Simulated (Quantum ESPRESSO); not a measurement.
**Energy-loss spectra of AlN at finite momentum**

What would EELS show for AlN at finite q?

Main program and level: Quantum ESPRESSO 7.5; DFT, PBE, plane waves with norm-conserving potentials (PseudoDojo 0.4.1), scalar-relativistic, Liouville-Lanczos linear response at finite momentum transfer.

### Step 1. The structure

The structure is cubic, space group F-43m (No. 216). Conventional cell: a = 4.368 Å, b = 4.368 Å, c = 4.368 Å, α = 90.00°, β = 90.00°, γ = 90.00°. Nearest to Al lie 4 N at 1.89 Å. N has 4 Al at 1.89 Å nearest. Farther neighbours and most contacts between anions are not listed.

Structure file:

```cif
data_structure
_symmetry_space_group_name_H-M 'F-43m'
_symmetry_Int_Tables_number 216
_cell_length_a 4.3680
_cell_length_b 4.3680
_cell_length_c 4.3680
_cell_angle_alpha 90.000
_cell_angle_beta 90.000
_cell_angle_gamma 90.000
_cell_volume 83.34
loop_
_atom_site_label
_atom_site_type_symbol
_atom_site_symmetry_multiplicity
_atom_site_Wyckoff_symbol
_atom_site_fract_x
_atom_site_fract_y
_atom_site_fract_z
_atom_site_occupancy
Al1 Al 4 a 0.00000 0.00000 0.00000 1
N1 N 4 d 0.25000 0.25000 0.75000 1
```

### Step 2. Ground state

First the ground state: is it a metal or has it a gap?

This step: DFT, PBE, plane waves with norm-conserving potentials (PseudoDojo 0.4.1), scalar-relativistic, ground state (Quantum ESPRESSO 7.5).

The input, scf.in:

```
&control
  calculation = 'scf'
  prefix = 'x'
  outdir = './tmp'
  pseudo_dir = './'
  verbosity = 'high'
/
&system
  ibrav = 0
  nat = 2
  ntyp = 2
  ecutwfc = 90
  occupations = 'smearing'
  smearing = 'fd'
  degauss = 0.003675
  nbnd = 8
/
&electrons
  conv_thr = 1e-09
  electron_maxstep = 100
/
ATOMIC_SPECIES
  Al 1.0 Al.upf
  N 1.0 N.upf
CELL_PARAMETERS angstrom
  0.000000000000 2.183993559600 2.183993559600
  2.183993559600 0.000000000000 2.183993559600
  2.183993559600 2.183993559600 0.000000000000
ATOMIC_POSITIONS crystal
  Al 0.000000000000 0.000000000000 0.000000000000
  N 0.250000000000 0.250000000000 0.250000000000
K_POINTS automatic
  12 12 12 0 0 0
```

The run is started by

```console
$ mpirun -n 4 pw.x -nk 4 -in scf.in
```

What it wrote:

```text
for quantum simulation of materials; please cite

     using ibrav=0 with symmetry is DISCOURAGED, use correct ibrav instead

     G-vector sticks info
     --------------------
     sticks:   dense  smooth     PW     G-vecs:    dense   smooth      PW
     Sum         847     847    253                16361    16361    2733

     Using Slab Decomposition

     bravais-lattice index     =            0
     lattice parameter (alat)  =       5.8367  a.u.
[...]
hartree contribution      =       5.64205166 Ry
     xc contribution           =      -8.49791457 Ry
     ewald contribution        =     -21.79995921 Ry

     convergence has been achieved in  12 iterations

     XML data file, charge density, pseudopotentials, collected wavefunctions

                                        0.00s GPU  (     712 calls)

=------------------------------------------------------------------------------=
   JOB DONE.
=------------------------------------------------------------------------------=
[key lines of the parts left out:]
!    total energy              =     -25.58525464 Ry
the Fermi energy is     9.3001 ev
```

The job ended after 6.8 s (4 MPI ranks of Arm Neoverse V1, shared host; peak memory 0.06 GiB).

This step gave:

| Item | Value |
| --- | --- |
| total energy | -25.59 Ry |
| gap on the k-mesh | 3.324 eV |
| direct gap on the mesh | 4.192 eV |

There is a gap, 3.32 eV on this mesh (points off the mesh can give less).

### Step 3. Ground state with the final occupations

The ground state once more, with the occupations that the first run showed to fit.

scf.in: that of step 2 with these lines changed.

```diff
@@ -12,6 +12,3 @@
   ecutwfc = 90
-  occupations = 'smearing'
-  smearing = 'fd'
-  degauss = 0.003675
-  nbnd = 8
+  occupations = 'fixed'
 /
```

The run is started by

```console
$ mpirun -n 4 pw.x -nk 4 -in scf.in
```

What it wrote:

```text
[banner, memory and clock lines left out]

     using ibrav=0 with symmetry is DISCOURAGED, use correct ibrav instead

     G-vector sticks info

     bravais-lattice index     =            0
     lattice parameter (alat)  =       5.8367  a.u.
     unit-cell volume          =     140.5985 (a.u.)^3
     number of atoms/cell      =            2
     number of atomic types    =            2
     number of electrons       =         8.00
     number of Kohn-Sham states=            4
[...]
!    total energy              =     -25.58525463 Ry
     estimated scf accuracy    <          5.9E-10 Ry

     The total energy is the sum of the following terms:
     one-electron contribution =      -0.92950477 Ry
     hartree contribution      =       5.64214906 Ry
     xc contribution           =      -8.49793971 Ry
     ewald contribution        =     -21.79995921 Ry

     convergence has been achieved in  24 iterations

     XML data file, charge density, pseudopotentials, collected wavefunctions

                                        0.00s GPU  (    1365 calls)
```

Elapsed: 8.2 s, on 4 MPI ranks; peak memory 0.06 GiB.

### Step 4. Loss function, TDDFT

At finite momentum transfer the loss function −Im 1/ε shows plasmons and single-particle transitions.

This step: DFT, PBE, plane waves with norm-conserving potentials (PseudoDojo 0.4.1), scalar-relativistic, Liouville-Lanczos linear response at finite momentum transfer (Quantum ESPRESSO 7.5).

The input, eels.in:

```
&lr_input
  prefix = 'x'
  outdir = './tmp'
  restart = .false.
/
&lr_control
  calculator = 'lanczos'
  itermax = 400
  q1 = 0.07374
  q2 = 0.0
  q3 = 0.0
  approximation = 'TDDFT'
  pseudo_hermitian = .true.
/
```

The input, spectrum.in:

```
&lr_input
  prefix = 'x'
  outdir = './tmp'
  eels = .true.
  itermax0 = 400
  itermax = 20000
  extrapolation = 'osc'
  epsil = 0.03675
  units = 1
  start = 0.0
  end = 40
  increment = 0.08
/
```

The run is started by

```console
$ mpirun -n 4 turbo_eels.x -nk 4 -in eels.in
$ turbo_spectrum.x -in spectrum.in
```

What it wrote:

```text
[banner, memory and clock lines left out]

     IMPORTANT: XC functional enforced from input :
     Exchange-correlation= PBE
                           (   1   4   3   4   0   0   0)
     Any further DFT definition will be discarded

     G-vector sticks info

     I. Timrov, N. Vast, R. Gebauer, and S. Baroni,
     Electron energy loss and inelastic x-ray scattering cross sections
     from time-dependent density-functional perturbation theory
     Phys. Rev. B 88, 064301 (2013); ibid. 91, 139901 (2015).

     I. Timrov, N. Vast, R. Gebauer, and S. Baroni,
     to time-dependent density-functional perturbation theory
     Comp. Phys. Commun. 196, 460 (2015).

     O. Motornyi, N. Vast, I. Timrov, O. Baseggio, S. Baroni, and A. Dal Corso
     Electron energy loss spectroscopy of bulk gold with ultrasoft
     pseudopotentials and the Liouville-Lanczos method
     Phys. Rev. B  102, 035156 (2020).

     Using the TDDFT approximation

     Transferred momentum: q = (   0.07374   0.00000   0.00000  ) in units 2*pi/a

     G-vector sticks info

     bravais-lattice index     =            0
     lattice parameter (alat)  =       5.8367  a.u.
     unit-cell volume          =     140.5985 (a.u.)^3
     number of atoms/cell      =            2
     number of atomic types    =            2
     number of electrons       =         8.00
     number of Kohn-Sham states=            4
     kinetic-energy cutoff     =      90.0000  Ry
     charge density cutoff     =     360.0000  Ry
     Exchange-correlation= PBE
                           (   1   4   3   4   0   0   0)

     celldm(1)=   5.836671  celldm(2)=   0.000000  celldm(3)=   0.000000
     celldm(4)=   0.000000  celldm(5)=   0.000000  celldm(6)=   0.000000

     crystal axes: (cart. coord. in units of alat)
               a(1) = (   0.000000   0.707107   0.707107 )
               a(2) = (   0.707107   0.000000   0.707107 )
               a(3) = (   0.707107   0.707107   0.000000 )

     reciprocal axes: (cart. coord. in units 2 pi/alat)
               b(1) = ( -0.707107  0.707107  0.707107 )
               b(2) = (  0.707107 -0.707107  0.707107 )
               b(3) = (  0.707107  0.707107 -0.707107 )

     ./Al.upf
     Pseudo is Norm-conserving + core correction, Zval =  3.0
     Generated using ONCVPSP code by D. R. Hamann
     Using radial grid of 1876 points,  6 beta functions with:
                l(1) =   0
                l(2) =   0
                l(3) =   1
                l(4) =   1
                l(5) =   2
                l(6) =   2

     ./N.upf
     Pseudo is Norm-conserving + core correction, Zval =  5.0
     Generated using ONCVPSP code by D. R. Hamann
     Using radial grid of 1058 points,  4 beta functions with:
                l(1) =   0
                l(2) =   0
                l(3) =   1
                l(4) =   1

     atomic species   valence    mass     pseudopotential
     Al                3.00     1.00000     Al( 1.00)
     N                 5.00     1.00000     N ( 1.00)

     24 Sym. Ops. (no inversion) found

   Cartesian axes

     site n.     atom                  positions (alat units)
         1        Al     tau(   1) = (   0.0000000   0.0000000   0.0000000  )
         2        N      tau(   2) = (   0.3535534   0.3535534   0.3535534  )

     number of k points=  1020

     Number of k-points >= 100: set verbosity='high' to print them.

     Dense  grid:    16361 G-vectors     FFT dimensions: (  36,  36,  36)

     The potential is recalculated from file :

     Starting wfcs are    8 atomic wfcs

     Band Structure Calculation
     Davidson diagonalization with overlap

     ethr =  1.00E-11,  avg # of iterations = 14.3

     End of band structure calculation

     Number of k-points >= 100: set verbosity='high' to print the bands.

     highest occupied level (ev):     6.9570

     XML data file, pseudopotentials, collected wavefunctions

     bravais-lattice index     =            0
     lattice parameter (a_0)   =       5.8367  a.u.
     unit-cell volume          =     140.5985 (a.u.)^3
     number of atoms/cell      =            2
     number of atomic types    =            2
     kinetic-energy cut-off    =      90.0000  Ry
     charge density cut-off    =     360.0000  Ry
     Exchange-correlation= PBE
                           (   1   4   3   4   0   0   0)

     celldm(1)=    5.83667  celldm(2)=    0.00000  celldm(3)=    0.00000
     celldm(4)=    0.00000  celldm(5)=    0.00000  celldm(6)=    0.00000

     crystal axes: (cart. coord. in units of a_0)
               a(1) = (  0.0000  0.7071  0.7071 )
               a(2) = (  0.7071  0.0000  0.7071 )
               a(3) = (  0.7071  0.7071  0.0000 )

     reciprocal axes: (cart. coord. in units 2 pi/a_0)
               b(1) = ( -0.7071  0.7071  0.7071 )
               b(2) = (  0.7071 -0.7071  0.7071 )
               b(3) = (  0.7071  0.7071 -0.7071 )

     Atoms inside the unit cell:

   Cartesian axes

     site n.  atom      mass           positions (a_0 units)
        1     Al      1.0000   tau( 1) = (    0.00000    0.00000    0.00000  )
        2     N       1.0000   tau( 2) = (    0.35355    0.35355    0.35355  )

      4 Sym.Ops. (no q -> -q+G )

                                    s                        frac. trans.

      isym =  1     identity

 cryst.   s( 1) = (     1          0          0      )
                  (     0          1          0      )
                  (     0          0          1      )

 cart.    s( 1) = (  1.0000000 -0.0000000  0.0000000 )
                  ( -0.0000000  1.0000000  0.0000000 )
                  ( -0.0000000  0.0000000  1.0000000 )

 cryst.   s( 2) = (    -1          0          0      )
                  (    -1          0          1      )
                  (    -1          1          0      )

 cart.    s( 2) = (  1.0000000  0.0000000 -0.0000000 )
                  ( -0.0000000 -1.0000000 -0.0000000 )
                  ( -0.0000000 -0.0000000 -1.0000000 )

 cryst.   s( 3) = (    -1          0          0      )
                  (    -1          1          0      )
                  (    -1          0          1      )

 cart.    s( 3) = (  1.0000000 -0.0000000  0.0000000 )
                  ( -0.0000000 -0.0000000 -1.0000000 )
                  ( -0.0000000 -1.0000000 -0.0000000 )

 cryst.   s( 4) = (     1          0          0      )
                  (     0          0          1      )
                  (     0          1          0      )

 cart.    s( 4) = (  1.0000000  0.0000000 -0.0000000 )
                  ( -0.0000000  0.0000000  1.0000000 )
                  ( -0.0000000  1.0000000  0.0000000 )

     G cutoff =  310.6513  (  16361 G-vectors)     FFT grid: ( 36, 36, 36)
     number of k points=  1020

     ./Al.upf
     Pseudo is Norm-conserving + core correction, Zval =  3.0
     Generated using ONCVPSP code by D. R. Hamann
     Using radial grid of 1876 points,  6 beta functions with:
                l(1) =   0
                l(2) =   0
                l(3) =   1
                l(4) =   1
                l(5) =   2
                l(6) =   2

     ./N.upf
     Pseudo is Norm-conserving + core correction, Zval =  5.0
     Generated using ONCVPSP code by D. R. Hamann
     Using radial grid of 1058 points,  4 beta functions with:
                l(1) =   0
                l(2) =   0
                l(3) =   1
                l(4) =   1

     LANCZOS LINEAR-RESPONSE SPECTRUM CALCULATION

     Using the pseudo-Hermitian Lanczos algorithm

     Number of Lanczos iterations =    400

     Lanczos iteration:      1
     alpha(00000001)=  0.000000
     beta (00000001)=  0.159518
     gamma(00000001)=  0.159518
     z1=       1  0.000000000000000E+00  0.000000000000000E+00

     Lanczos iteration:      2
     alpha(00000002)=  0.000000
     beta (00000002)=  5.765944
     gamma(00000002)=  5.765944
     z1=       1  0.276655559224729E-01 -0.325329700647284E-17

     Lanczos iteration:      3
     alpha(00000003)=  0.000000
     beta (00000003)= 28.837482
     gamma(00000003)= 28.837482
     z1=       1  0.000000000000000E+00  0.000000000000000E+00

     Lanczos iteration:      4
     alpha(00000004)=  0.000000
     beta (00000004)= 39.298022
     gamma(00000004)= 39.298022
     z1=       1 -0.203014027905239E-01 -0.129164045855002E-15

     Lanczos iteration:      5
     alpha(00000005)=  0.000000
     beta (00000005)= 41.385937
     gamma(00000005)= 41.385937
     z1=       1  0.000000000000000E+00  0.000000000000000E+00

     Lanczos iteration:      6
     alpha(00000006)=  0.000000
     beta (00000006)= 49.586431
     gamma(00000006)= 49.586431
     z1=       1  0.169440019646647E-01  0.251582193105076E-15

     Lanczos iteration:      7
     alpha(00000007)=  0.000000
     beta (00000007)= 46.304822
     gamma(00000007)= 46.304822
     z1=       1  0.000000000000000E+00  0.000000000000000E+00

     Lanczos iteration:      8
     alpha(00000008)=  0.000000
     beta (00000008)= 49.973422
     gamma(00000008)= 49.973422
     z1=       1 -0.157001256019488E-01 -0.416065129132852E-15

     Lanczos iteration:      9
     alpha(00000009)=  0.000000
     beta (00000009)= 44.132964
     gamma(00000009)= 44.132964
     z1=       1  0.000000000000000E+00  0.000000000000000E+00

     Lanczos iteration:     10
     alpha(00000010)=  0.000000
     beta (00000010)= 41.826979
     gamma(00000010)= 41.826979
     z1=       1  0.165656975099215E-01  0.711344783151485E-15

[... 380 further cycles ...]
     Lanczos iteration:    391
     alpha(00000391)=  0.000000
     beta (00000391)= 44.878406
     gamma(00000391)= 44.878406
     z1=       1  0.000000000000000E+00  0.000000000000000E+00

     Lanczos iteration:    392
     alpha(00000392)=  0.000000
     beta (00000392)= 45.305443
     gamma(00000392)= 45.305443
     z1=       1 -0.951726429734862E-03 -0.438988144507637E-14

     Lanczos iteration:    393
     alpha(00000393)=  0.000000
     beta (00000393)= 44.788231
     gamma(00000393)= 44.788231
     z1=       1  0.000000000000000E+00  0.000000000000000E+00

     Lanczos iteration:    394
     alpha(00000394)=  0.000000
     beta (00000394)= 45.347003
     gamma(00000394)= 45.347003
     z1=       1  0.939999176431201E-03  0.412648601515536E-14

     Lanczos iteration:    395
     alpha(00000395)=  0.000000
     beta (00000395)= 44.871888
     gamma(00000395)= 44.871888
     z1=       1  0.000000000000000E+00  0.000000000000000E+00

     Lanczos iteration:    396
     alpha(00000396)=  0.000000
     beta (00000396)= 45.331837
     gamma(00000396)= 45.331837
     z1=       1 -0.930461719271643E-03 -0.386226832800081E-14

     Lanczos iteration:    397
     alpha(00000397)=  0.000000
     beta (00000397)= 44.733306
     gamma(00000397)= 44.733306
     z1=       1  0.000000000000000E+00  0.000000000000000E+00

     Lanczos iteration:    398
     alpha(00000398)=  0.000000
     beta (00000398)= 45.343198
     gamma(00000398)= 45.343198
     z1=       1  0.917946504403406E-03  0.357469894834208E-14

     Lanczos iteration:    399
     alpha(00000399)=  0.000000
     beta (00000399)= 44.723637
     gamma(00000399)= 44.723637
     z1=       1  0.000000000000000E+00  0.000000000000000E+00

     Lanczos iteration:    400
     alpha(00000400)=  0.000000
     beta (00000400)= 45.346436
     gamma(00000400)= 45.346436
     z1=       1 -0.905339244425775E-03 -0.327688343463689E-14
     End of Lanczos iterations

     Finished linear response calculation...

                                        0.00s GPU  (     200 calls)
                                        0.00s GPU  (   25600 calls)

     US routines

     EELS routines
                                        0.00s GPU  (     200 calls)
```

It took 7.4 min on 4 MPI ranks; peak memory 0.23 GiB; 29 min of CPU time.

Read-outs, printed or worked out from the files:

| Quantity | Value |
| --- | --- |
| f-sum rule violated by | 32.93 % |
| centre of weight of the strongest loss peak in the window | 21.39 eV |

|q| = 0.15 Å⁻¹. The momentum lies along (1.00, 0.00, 0.00). Table of loss function −Im 1/ε(q,E), q = 0.15 Å⁻¹ by energy loss; read off at these points:

energy loss (eV), loss function −Im 1/ε(q,E), q = 0.15 Å⁻¹ and a bar:
```
      0.0       0.00 
      1.0       0.00 
      2.0       0.01 
      3.0       0.01 
      4.0       0.01 
      5.0       0.02 
      6.0       0.05 #
      7.0       0.09 #
      8.0       0.13 ##
      9.0       0.17 ##
     10.0       0.20 ##
     11.0       0.23 ###
     12.0       0.25 ###
     13.0       0.28 ###
     14.0       0.32 ####
     15.0       0.37 ####
     16.0       0.47 #####
     17.0       0.62 #######
     18.0       0.90 ##########
     19.0       1.37 ################
     20.0       2.05 ########################
     21.0       2.55 ##############################
     21.2       2.56 ##############################
     22.0       2.34 ###########################
     23.0       1.82 #####################
     24.0       1.40 ################
     25.0       1.13 #############
     26.0       0.96 ###########
     27.0       0.83 ##########
     28.0       0.73 #########
     29.0       0.65 ########
     30.0       0.57 #######
     31.0       0.50 ######
     32.0       0.45 #####
     33.0       0.42 #####
     34.0       0.39 #####
     35.0       0.37 ####
     36.0       0.35 ####
     37.0       0.32 ####
     38.0       0.28 ###
     39.0       0.24 ###
     40.0       0.21 ##
```

The loss function −Im 1/ε(q,E), q = 0.15 Å⁻¹ has its highest peak at 21.2 eV.

(Continued in part 2 of 2.)

[Machine, clock, banner and «Message from routine» lines are left out of the logs.]

[Logs are printed without paths, hosts, clocks, repeated set-up lines and the standing remarks that a program may print on its own settings, such as how far it seeks lower states.]

[Hosts, paths, dates, database ids (printed as entryN), source tags and the programs' standing remarks are cut or masked in the printed files.]
